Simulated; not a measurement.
# WSeS (model structure) sheet: optical absorption

Wanted: the polarisability per area and the absorbance of a WSeS (model structure) sheet. The structure is a model built here, which may or may not match a known phase.

Calculated with an electronic-structure code; DFT, PBE, plane-wave PAW, default files, scalar-relativistic, independent-particle optical response without local fields.

### Step 1. Set-up

The cell holds 3 atoms: 1 W, 1 Se and 1 S. Cell: a = 3.295 Å, b = 3.295 Å, c = 30.277 Å, α = 90.0°, β = 90.0°, γ = 120.0°. The S of the upper face replaced by Se in a single layer of WS2. Vacuum lies along c. The height across the vacuum is the one that the program set for its solve, not the one typed.

### Step 2. Relaxation

Spectra hang on bond lengths, so the cell is first brought to its minimum.

This step: DFT, PBE, plane-wave PAW, default files, scalar-relativistic, relaxation.

Input file input.yaml:

```yaml
crystal:
  lattice:
    - [3.29540323, 0.0, 0.0]
    - [-1.64770161, 2.85390291, 0.0]
    - [0.0, 0.0, 19.125]
  atoms:
    - { symbol: W, position: [0.0, 0.0, 0.5] }
    - { symbol: Se, position: [0.33333333, 0.66666667, 0.58466425] }
    - { symbol: S, position: [0.33333333, 0.66666667, 0.41533575] }
  periodic: [true, true, false]
kpoints:
  mp_grid: { grid: [9, 9, 1] }
scf:
  occupations: { method: fermi_dirac, width: 0.05 }
hamiltonian:
  xc: pbe
  pseudopotentials: { kind: paw }
output:
  forces: true
  stress: true
relax:
  f_tol: 0.02
  max_steps: 50
  cell: {}
```

The run is started by

```bash
dft run input.yaml --threads 4 --pin off --max-ram 8192MiB --backend cpu --events-out ev --progress --plain --runs-dir out
```

Numbers of over 12 decimals in the logs are rounded to 6 here.

What it wrote:

```text
Warning: crystal.periodic: the lattice vector that does not repeat stood 0.000° off the slab's normal, 19.125 Å along it as the deck builds it. The run solves the slab on a vector along the normal, 30.277 Å long, with every atom where it was (on the deck's vector they left 15.89 Å outside them, and the widest stretch free of ions among them is 1.62 Å). A fractional position that the run reports is one of the run's ce [...]
crystal.periodic: the lattice vector that does not repeat stood 0.000° off the slab's normal, 19.125 Å along it as the deck builds it. The run solves the slab on a vector along the normal, 30.277 Å long, with every atom where it was (on the deck's vector they left 15.89 Å outside them, and the widest stretch free of ions among them is 1.62 Å). A fractional position that the run reports is one of the run's cell, which [...]
Engine: dft, aarch64-unknown-linux-gnu
Pseudopotentials: kind: paw
Pseudopotential: W, paw, valence charge 14, recommended cutoff 420 eV (normal), W.paw
Pseudopotential: Se, paw, valence charge 16, recommended cutoff 420 eV (normal), Se.paw
Pseudopotential: S, paw, valence charge 6, recommended cutoff 420 eV (normal), S.paw
Functional definition: PBE
  parameter kappa = 0.804
  parameter beta = 0.066725
  exchange = pbe_x(kappa = kappa, mu = beta*pi^2/3)
  correlation = pbe_c(beta = beta)
Crystal: 3 atoms, lattice volume = 284.746 Å³
Basis set: ecut = 420 eV, 5693 PW (Γ), exchange–correlation on 48×48×432 points (8 copies of the dense FFT grid, shifted against one another)
Bands: 22, of which v1, the nominal top of the filled ones, is band 18 counted from 1 (17 counted from 0)
Symmetry: 6 space group operations
Space group: P3m1 (ITA 156), of the structure as read, at distance tolerance 6.6e-5 Å
k-points: 12 of 81 (time reversal used)
Non-local potential: W, projectors of the file, l = 0: 3, l = 1: 2, l = 2: 2, l = 3: 1
Non-local potential: Se, projectors of the file, l = 0: 2, l = 1: 2, l = 2: 3, l = 3: 1
Non-local potential: S, projectors of the file, l = 0: 2, l = 1: 2, l = 2: 2
PAW form: soft (Blöchl's): semilocal exchange-correlation on the pseudo side does not see the compensation charge
PAW one-centre angular grid: W, 590 points (default); XC on 64 Gauss nodes
PAW one-centre angular grid: Se, 590 points (default); XC on 64 Gauss nodes
PAW one-centre angular grid: S, 110 points (default); XC on 64 Gauss nodes
Initial density: superposition of atomic densities (neutral atoms: chi_scale 0, normalization atom), corrected by the library's trained network
Initial wavefunctions: pseudopotential atomic-orbital guess
Functional: x = pbe(κ = 0.804, μ = 0.219515), c = pbe(β = 0.066725)
SCF iter   1: F=—  HF=-16757.894185 eV  |F-HF|=—  |Δ(HF+E_count)|=         —  Δρ=2.70e-3  dr2=1.29e-1  ethr=1.77e-3  ⟨swp⟩=13.7  Hψ=2037  notcnv=0
preconditioner: auto → Resta (q_TF=auto, 1.933 Å⁻¹)  ε∞=2.3  [insulator: Δε(μ)=1.550 eV  Ē_g=8.265 eV  σ=0.050 eV  W_gap=1.00  n_scr=18 (ndim 8)  ℏωp=9.3 eV  f_vac=0.768  D(μ)=0.00/eV (n_scr^D=0)  ε∞_Penn≈2.3  vacuum switching on, ρ_ref=5.0e-3 e/Å³]
SCF iter   2: F=—  HF=-16757.917899 eV  |F-HF|=—  |Δ(HF+E_count)|=   2.37e-2  Δρ=3.33e-3  dr2=3.03e-1  ethr=3.59e-4  ⟨swp⟩=4.2  Hψ=611  notcnv=0  recentre
SCF iter   3: F=—  HF=-16757.888552 eV  |F-HF|=—  |Δ(HF+E_count)|=   2.93e-2  Δρ=1.33e-3  dr2=4.10e-3  ethr=3.59e-4  ⟨swp⟩=3.3  Hψ=415  notcnv=0
SCF iter   4: F=—  HF=-16757.892539 eV  |F-HF|=—  |Δ(HF+E_count)|=   3.99e-3  Δρ=5.29e-4  dr2=2.12e-3  ethr=1.14e-5  ⟨swp⟩=3.4  Hψ=606  notcnv=0
SCF iter   5: F=—  HF=-16757.892276 eV  |F-HF|=—  |Δ(HF+E_count)|=   2.63e-4  Δρ=1.83e-4  dr2=3.37e-4  ethr=5.88e-6  ⟨swp⟩=2.7  Hψ=375  notcnv=0
SCF iter   6: F=—  HF=-16757.892240 eV  |F-HF|=—  |Δ(HF+E_count)|=   3.59e-5  Δρ=8.19e-5  dr2=1.74e-5  ethr=9.36e-7  ⟨swp⟩=3.6  Hψ=492  notcnv=0
SCF iter   7: F=—  HF=-16757.892196 eV  |F-HF|=—  |Δ(HF+E_count)|=   4.43e-5  Δρ=1.22e-5  dr2=1.75e-6  ethr=4.84e-8  ⟨swp⟩=3.2  Hψ=578  notcnv=0
SCF iter   8: F=—  HF=-16757.892196 eV  |F-HF|=—  |Δ(HF+E_count)|=   5.86e-8  Δρ=4.70e-6  dr2=9.11e-8  ethr=2.78e-10  ⟨swp⟩=7.0  Hψ=1684  notcnv=0
SCF iter   9: F=-16757.892196 eV  HF=-16757.892196 eV  |F-HF|=1.56e-8  |Δ(HF+E_count)|=  7.68e-10  Δρ=1.79e-6  dr2=1.65e-8  ethr=2.53e-10  ⟨swp⟩=5.9  Hψ=1096  notcnv=0
SCF 1 converged in 9 iterations: F = -16757.892196 eV  dr2 = 1.65e-8
  greatest PAW one-centre occupation: 1.000 electrons in one spin orbital (limit 2), on the Se atom at site 1 (counted from 0), in its partial waves of l = 2
relax step   1: F+E_penalty+E_count = -16757.89219616 eV  Δ(F+E_penalty+E_count) = +0.000e0 eV  max|allowed force component| = 2.490e0 eV/Å  Δτ_max = 0.0000 Å  P = -1.886 N/m  Ω = 284.746 Å³  fix = [c, alpha, beta]  reactions: c -0.000 N/m  (9 SCF iters, dr2 threshold 1.00e-7 eV, accepted)
Crystal: 3 atoms, lattice volume = 275.500 Å³
Basis set: ecut = 420 eV, 5477 PW (Γ), exchange–correlation on 48×48×432 points (8 copies of the dense FFT grid, shifted against one another)
Initial density: handed on by an earlier stage of this run
Initial wavefunctions: those handed on with the density
iter 1 solved again at ethr=1.85e-4 eV; its pass at ethr=3.10e-3 eV (dr2=6.67e-2 eV) is discarded
SCF iter   1: F=—  HF=-16757.976630 eV  |F-HF|=—  |Δ(HF+E_count)|=         —  Δρ=3.35e-3  dr2=6.96e-2  ethr=1.85e-4  ⟨swp⟩=2.7  Hψ=2332  notcnv=0
preconditioner: auto → Resta (q_TF=auto, 1.944 Å⁻¹)  ε∞=2.3  [insulator: Δε(μ)=1.666 eV  Ē_g=8.419 eV  σ=0.050 eV  W_gap=1.00  n_scr=18 (ndim 8)  ℏωp=9.5 eV  f_vac=0.766  D(μ)=0.00/eV (n_scr^D=0)  ε∞_Penn≈2.3  vacuum switching on, ρ_ref=5.1e-3 e/Å³]
SCF iter   2: F=—  HF=-16757.982221 eV  |F-HF|=—  |Δ(HF+E_count)|=   5.59e-3  Δρ=2.72e-3  dr2=1.68e-1  ethr=1.85e-4  ⟨swp⟩=3.7  Hψ=459  notcnv=0  recentre
SCF iter   3: F=—  HF=-16757.969589 eV  |F-HF|=—  |Δ(HF+E_count)|=   1.26e-2  Δρ=1.96e-3  dr2=1.68e-2  ethr=1.85e-4  ⟨swp⟩=3.2  Hψ=460  notcnv=0
SCF iter   4: F=—  HF=-16757.967921 eV  |F-HF|=—  |Δ(HF+E_count)|=   1.67e-3  Δρ=4.20e-4  dr2=5.76e-4  ethr=4.66e-5  ⟨swp⟩=2.7  Hψ=443  notcnv=0
SCF iter   5: F=—  HF=-16757.967975 eV  |F-HF|=—  |Δ(HF+E_count)|=   5.39e-5  Δρ=2.01e-4  dr2=1.63e-4  ethr=1.60e-6  ⟨swp⟩=3.1  Hψ=502  notcnv=0
SCF iter   6: F=—  HF=-16757.967979 eV  |F-HF|=—  |Δ(HF+E_count)|=   3.64e-6  Δρ=6.46e-5  dr2=2.47e-5  ethr=4.52e-7  ⟨swp⟩=3.2  Hψ=453  notcnv=0
SCF iter   7: F=—  HF=-16757.967979 eV  |F-HF|=—  |Δ(HF+E_count)|=   3.16e-7  Δρ=2.26e-5  dr2=1.06e-6  ethr=6.86e-8  ⟨swp⟩=2.8  Hψ=431  notcnv=0
SCF iter   8: F=-16757.967979 eV  HF=-16757.967979 eV  |F-HF|=1.01e-7  |Δ(HF+E_count)|=   6.28e-7  Δρ=5.59e-6  dr2=7.28e-8  ethr=8.33e-10  ⟨swp⟩=8.5  Hψ=1351  notcnv=0
SCF 2 converged in 8 iterations: F = -16757.967979 eV  dr2 = 7.28e-8
relax step   2: F+E_penalty+E_count = -16757.96797937 eV  Δ(F+E_penalty+E_count) = -7.578e-2 eV  max|allowed force component| = 1.648e0 eV/Å  Δτ_max = 0.0975 Å  P = +0.426 N/m  Ω = 275.500 Å³  energy of the carried Pulay correction = +3.134e-4 eV  fix = [c, alpha, beta]  reactions: c +0.000 N/m  (8 SCF iters, dr2 threshold 3.00e-7 eV, accepted)
Crystal: 3 atoms, lattice volume = 277.997 Å³
Basis set: ecut = 420 eV, 5537 PW (Γ), exchange–correlation on 48×48×432 points (8 copies of the dense FFT grid, shifted against one another)
iter 1 solved again at ethr=2.60e-5 eV; its pass at ethr=3.10e-3 eV (dr2=9.37e-3 eV) is discarded
SCF iter   1: F=—  HF=-16758.019037 eV  |F-HF|=—  |Δ(HF+E_count)|=         —  Δρ=1.34e-3  dr2=8.58e-3  ethr=2.60e-5  ⟨swp⟩=3.5  Hψ=2191  notcnv=0
preconditioner: auto → Resta (q_TF=auto, 1.941 Å⁻¹)  ε∞=2.3  [insulator: Δε(μ)=1.689 eV  Ē_g=8.400 eV  σ=0.050 eV  W_gap=1.00  n_scr=18 (ndim 8)  ℏωp=9.4 eV  f_vac=0.768  D(μ)=0.00/eV (n_scr^D=0)  ε∞_Penn≈2.3  vacuum switching on, ρ_ref=5.1e-3 e/Å³]
SCF iter   2: F=—  HF=-16758.019432 eV  |F-HF|=—  |Δ(HF+E_count)|=   3.95e-4  Δρ=8.84e-4  dr2=1.76e-2  ethr=2.38e-5  ⟨swp⟩=2.8  Hψ=464  notcnv=0
SCF iter   3: F=—  HF=-16758.017993 eV  |F-HF|=—  |Δ(HF+E_count)|=   1.44e-3  Δρ=5.60e-4  dr2=1.16e-3  ethr=2.38e-5  ⟨swp⟩=2.8  Hψ=397  notcnv=0
SCF iter   4: F=—  HF=-16758.017913 eV  |F-HF|=—  |Δ(HF+E_count)|=   7.92e-5  Δρ=1.60e-4  dr2=6.26e-5  ethr=3.22e-6  ⟨swp⟩=3.0  Hψ=439  notcnv=0
SCF iter   5: F=—  HF=-16758.017914 eV  |F-HF|=—  |Δ(HF+E_count)|=   7.38e-7  Δρ=3.03e-5  dr2=3.00e-6  ethr=1.74e-7  ⟨swp⟩=3.2  Hψ=544  notcnv=0
SCF iter   6: F=—  HF=-16758.017915 eV  |F-HF|=—  |Δ(HF+E_count)|=   7.85e-7  Δρ=1.30e-5  dr2=1.11e-6  ethr=8.34e-9  ⟨swp⟩=3.3  Hψ=516  notcnv=0
SCF iter   7: F=—  HF=-16758.017915 eV  |F-HF|=—  |Δ(HF+E_count)|=   2.56e-8  Δρ=7.56e-6  dr2=4.57e-7  ethr=3.09e-9  ⟨swp⟩=2.9  Hψ=419  notcnv=0
SCF iter   8: F=-16758.017915 eV  HF=-16758.017915 eV  |F-HF|=3.67e-8  |Δ(HF+E_count)|=   1.36e-8  Δρ=3.07e-6  dr2=7.57e-8  ethr=8.33e-10  ⟨swp⟩=6.6  Hψ=1081  notcnv=0
SCF 3 converged in 8 iterations: F = -16758.017915 eV  dr2 = 7.57e-8
relax step   3: F+E_penalty+E_count = -16758.01791493 eV  Δ(F+E_penalty+E_count) = -4.994e-2 eV  max|allowed force component| = 8.776e-2 eV/Å  Δτ_max = 0.0387 Å  P = -0.349 N/m  Ω = 277.997 Å³  energy of the carried Pulay correction = +2.277e-4 eV  fix = [c, alpha, beta]  reactions: c -0.000 N/m  (8 SCF iters, dr2 threshold 3.00e-7 eV, accepted)
[...]
relax step   4: F+E_penalty+E_count = -16758.01835285 eV  Δ(F+E_penalty+E_count) = -4.379e-4 eV  max|allowed force component| = 4.495e-2 eV/Å  Δτ_max = 0.0063 Å  P = +0.073 N/m  Ω = 277.463 Å³  energy of the carried Pulay correction = +2.460e-4 eV  fix = [c, alpha, beta]  reactions: c +0.000 N/m  (6 SCF iters, dr2 threshold 3.00e-7 eV, accepted)
[...]
relax step   5: F+E_penalty+E_count = -16758.01846460 eV  Δ(F+E_penalty+E_count) = -1.118e-4 eV  max|allowed force component| = 4.925e-3 eV/Å  Δτ_max = 0.0030 Å  P = +0.028 N/m  Ω = 277.275 Å³  energy of the carried Pulay correction = +2.524e-4 eV  fix = [c, alpha, beta]  reactions: c +0.000 N/m  (6 SCF iters, dr2 threshold 1.26e-7 eV, accepted)
Initial wavefunctions: pseudopotential atomic-orbital guess (no wavefunctions were taken with the density)
iter 1 solved again at ethr=1.73e-7 eV; its pass at ethr=3.10e-3 eV (dr2=6.24e-5 eV) is discarded
SCF iter   1: F=—  HF=-16758.018214 eV  |F-HF|=—  |Δ(HF+E_count)|=         —  Δρ=1.96e-5  dr2=1.75e-7  ethr=1.73e-7  ⟨swp⟩=6.7  Hψ=3364  notcnv=0
preconditioner: auto → Resta (q_TF=auto, 1.941 Å⁻¹)  ε∞=2.3  [insulator: Δε(μ)=1.699 eV  Ē_g=8.431 eV  σ=0.050 eV  W_gap=1.00  n_scr=18 (ndim 8)  ℏωp=9.5 eV  f_vac=0.767  D(μ)=0.00/eV (n_scr^D=0)  ε∞_Penn≈2.3  vacuum switching on, ρ_ref=5.2e-3 e/Å³]
SCF iter   2: F=—  HF=-16758.018209 eV  |F-HF|=—  |Δ(HF+E_count)|=   4.87e-6  Δρ=1.01e-5  dr2=5.08e-8  ethr=4.86e-10  ⟨swp⟩=4.5  Hψ=745  notcnv=0
SCF iter   3: F=—  HF=-16758.018209 eV  |F-HF|=—  |Δ(HF+E_count)|=   3.93e-8  Δρ=3.38e-6  dr2=1.13e-7  ethr=1.41e-10  ⟨swp⟩=3.7  Hψ=552  notcnv=0
SCF iter   4: F=—  HF=-16758.018209 eV  |F-HF|=—  |Δ(HF+E_count)|=   1.14e-8  Δρ=1.14e-6  dr2=5.72e-9  ethr=1.41e-10  ⟨swp⟩=2.8  Hψ=397  notcnv=0
SCF iter   5: F=—  HF=-16758.018209 eV  |F-HF|=—  |Δ(HF+E_count)|=  6.84e-10  Δρ=6.09e-7  dr2=2.21e-9  ethr=1.59e-11  ⟨swp⟩=3.1  Hψ=459  notcnv=0
SCF iter   6: F=—  HF=-16758.018209 eV  |F-HF|=—  |Δ(HF+E_count)|=  1.53e-10  Δρ=2.66e-7  dr2=2.18e-10  ethr=6.13e-12  ⟨swp⟩=1.9  Hψ=338  notcnv=0
SCF iter   7: F=-16758.018209 eV  HF=-16758.018209 eV  |F-HF|=1.60e-10  |Δ(HF+E_count)|=  5.89e-10  Δρ=4.42e-8  dr2=3.69e-12  ethr=1.00e-12  ⟨swp⟩=9.6  Hψ=1928  notcnv=0
SCF 6 converged in 7 iterations: F = -16758.018209 eV  dr2 = 3.69e-12
relax step   6: F+E_penalty+E_count = -16758.01820892 eV  Δ(F+E_penalty+E_count) = +2.557e-4 eV  max|allowed force component| = 4.785e-3 eV/Å  Δτ_max = 0.0000 Å  P = +0.028 N/m  Ω = 277.275 Å³  fix = [c, alpha, beta]  reactions: c +0.000 N/m  stress off target by 2.82e-2 N/m on what of the cell is left free  SCF on the basis re-selected at this cell (its energy is not comparable with the rows above)  (7 SCF iters)
basis re-selected at this cell: Δ(F+E_penalty+E_count) = +2.557e-4 eV, ΔP = +0.000 N/m vs the last step (what re-selecting the basis moved, of the pressure what is left beyond the Pulay correction that the steps carried, after the strain that the cell walked since its last selection, with what the two solves' SCF thresholds leave and, on support functions, any second-order correction that the steps lacked; it is no m [...]
SCF converged after 7 iterations
Free energy (F): -16758.018209 eV
Harris-Foulkes:  -16758.018209 eV  (|F-HF|=1.60e-10)
Internal energy: -16758.018209 eV  (E = F + TS)
E sigma→0 (E₀):  -16758.018209 eV
Fermi energy:    -4.570881 eV
--- Per-component energies (eV) ---
  E_band       = -1142.280898
  E_kinetic    = 676.324961
  E_local      = -81057.972925  (includes V_loc(G=0)·N_el)
  E_nonlocal   = -566.417824
  E_hartree    = 40071.074386
  E_xc         = -468.651087
  E_vxc        = -424.954453  (∫ρ·V_xc dr)
  E_paw        = -11074.240047  (= ΣΔE_a)
  E_vpaw       = 88.591428  (= ΣTr[D̂ρ^β])
  E_aug_tail   = -0.000670  (compensation charges beyond the density's cutoff)
  E_ewald      = 35661.864998
  E_smearing   = -0.000000  (= −TS)
  E_closure    = -0.000000  (closes the sum)
  Σ components = -16758.018209   (vs F -16758.018209, Δ=0.00e0)
--- Forces (eV/Å), atoms counted from 1 ---
  atom   1  W      0.00000000     0.00000000    -0.00353570
  atom   2  Se     0.00000000    -0.00000000    -0.00124926
  atom   3  S      0.00000000     0.00000000     0.00478457
  max |Σ_I F_I| component: 3.94e-7 eV/Å
--- 2D stress c σ (N/m, compression-positive) ---
        0.028190       0.000000       0.000000
        0.000000       0.028190       0.000000
        0.000000       0.000000       0.000000
  P = ½ c Tr σ = 0.0282 N/m
--- Relaxed structure (5 steps of the walk, 5 accepted, 1 SCFs on fresh bases) ---
  F+E_penalty+E_count = -16758.01820892 eV   max|allowed force component| = 4.785e-3 eV/Å   (the final SCF, on the basis selected at the relaxed cell)
  cell:  # Å, volume = 277.2754 Å³
    - [3.251885, -2.8486300366872195e-9, 0]
    - [-1.625943, 2.816215, 0]
    - [0, 0, 30.276815125]
  atoms:
    - { symbol: W, position: [-7.553424982797272e-17, -2.5431313850943746e-17, 0.313901] }
    - { symbol: Se, position: [0.333333, 0.666667, 0.370483] }
    - { symbol: S, position: [0.333333, 0.666667, 0.263124] }
```

Run time: 11 s. Hardware: 4 threads of Arm Neoverse V2, shared host; peak memory 0.56 GiB; 39 s of CPU time.

With the open boundary the program solves in a cell lengthened to 30.3 Å along the normal; volumes below are of that cell.

Relaxation path:

```csv
step,energy less that of the first step (eV),largest force component (eV/Å),volume (Å³)
1,0.0000,2.4902,284.75
2,-0.0758,1.6478,275.50
3,-0.1257,0.0878,278.00
4,-0.1262,0.0449,277.46
5,-0.1263,0.0049,277.28
6*,-0.1260,0.0048,277.28
```

Relaxation steps marked * repeat the geometry before them on a plane-wave basis chosen anew for their cell, so energy and pressure can jump there.

The run keeps the 6 symmetry operations that it works with, so distortions that break them were not tested.

```csv
cell as run,before,after,change
a (Å),3.295,3.252,-1.3 %
b (Å),3.295,3.252,-1.3 %
```

The atoms that moved most (Å, along periodic axes as changes of fractional coordinates times the final cell, across vacuum about the mean position):

```csv
atom,dx,dy,dz,length
W1,0.000,0.000,-0.059,0.059
Se2,0.000,0.000,0.035,0.035
S3,0.000,0.000,0.023,0.023
```

The relaxed structure:

```xyz
3
Lattice="3.2519 0.0000 0.0000 -1.6259 2.8162 0.0000 0.0000 0.0000 30.2768" Properties=species:S:1:pos:R:3
W     0.0000    0.0000    9.5039
Se    0.0000    1.8775   11.2170
S     0.0000    1.8775    7.9666
```

The relaxation ends with a largest force component of 0.0048 eV/Å.

(Part 1 of 2 ends here.)

[Logs are printed without paths, hosts, clocks, repeated set-up lines and the standing remarks that a program may print on its own settings, such as how far it seeks lower states.]

[Hosts, paths, dates, database ids (printed as entryN), source tags and the programs' standing remarks are cut or masked in the printed files.]
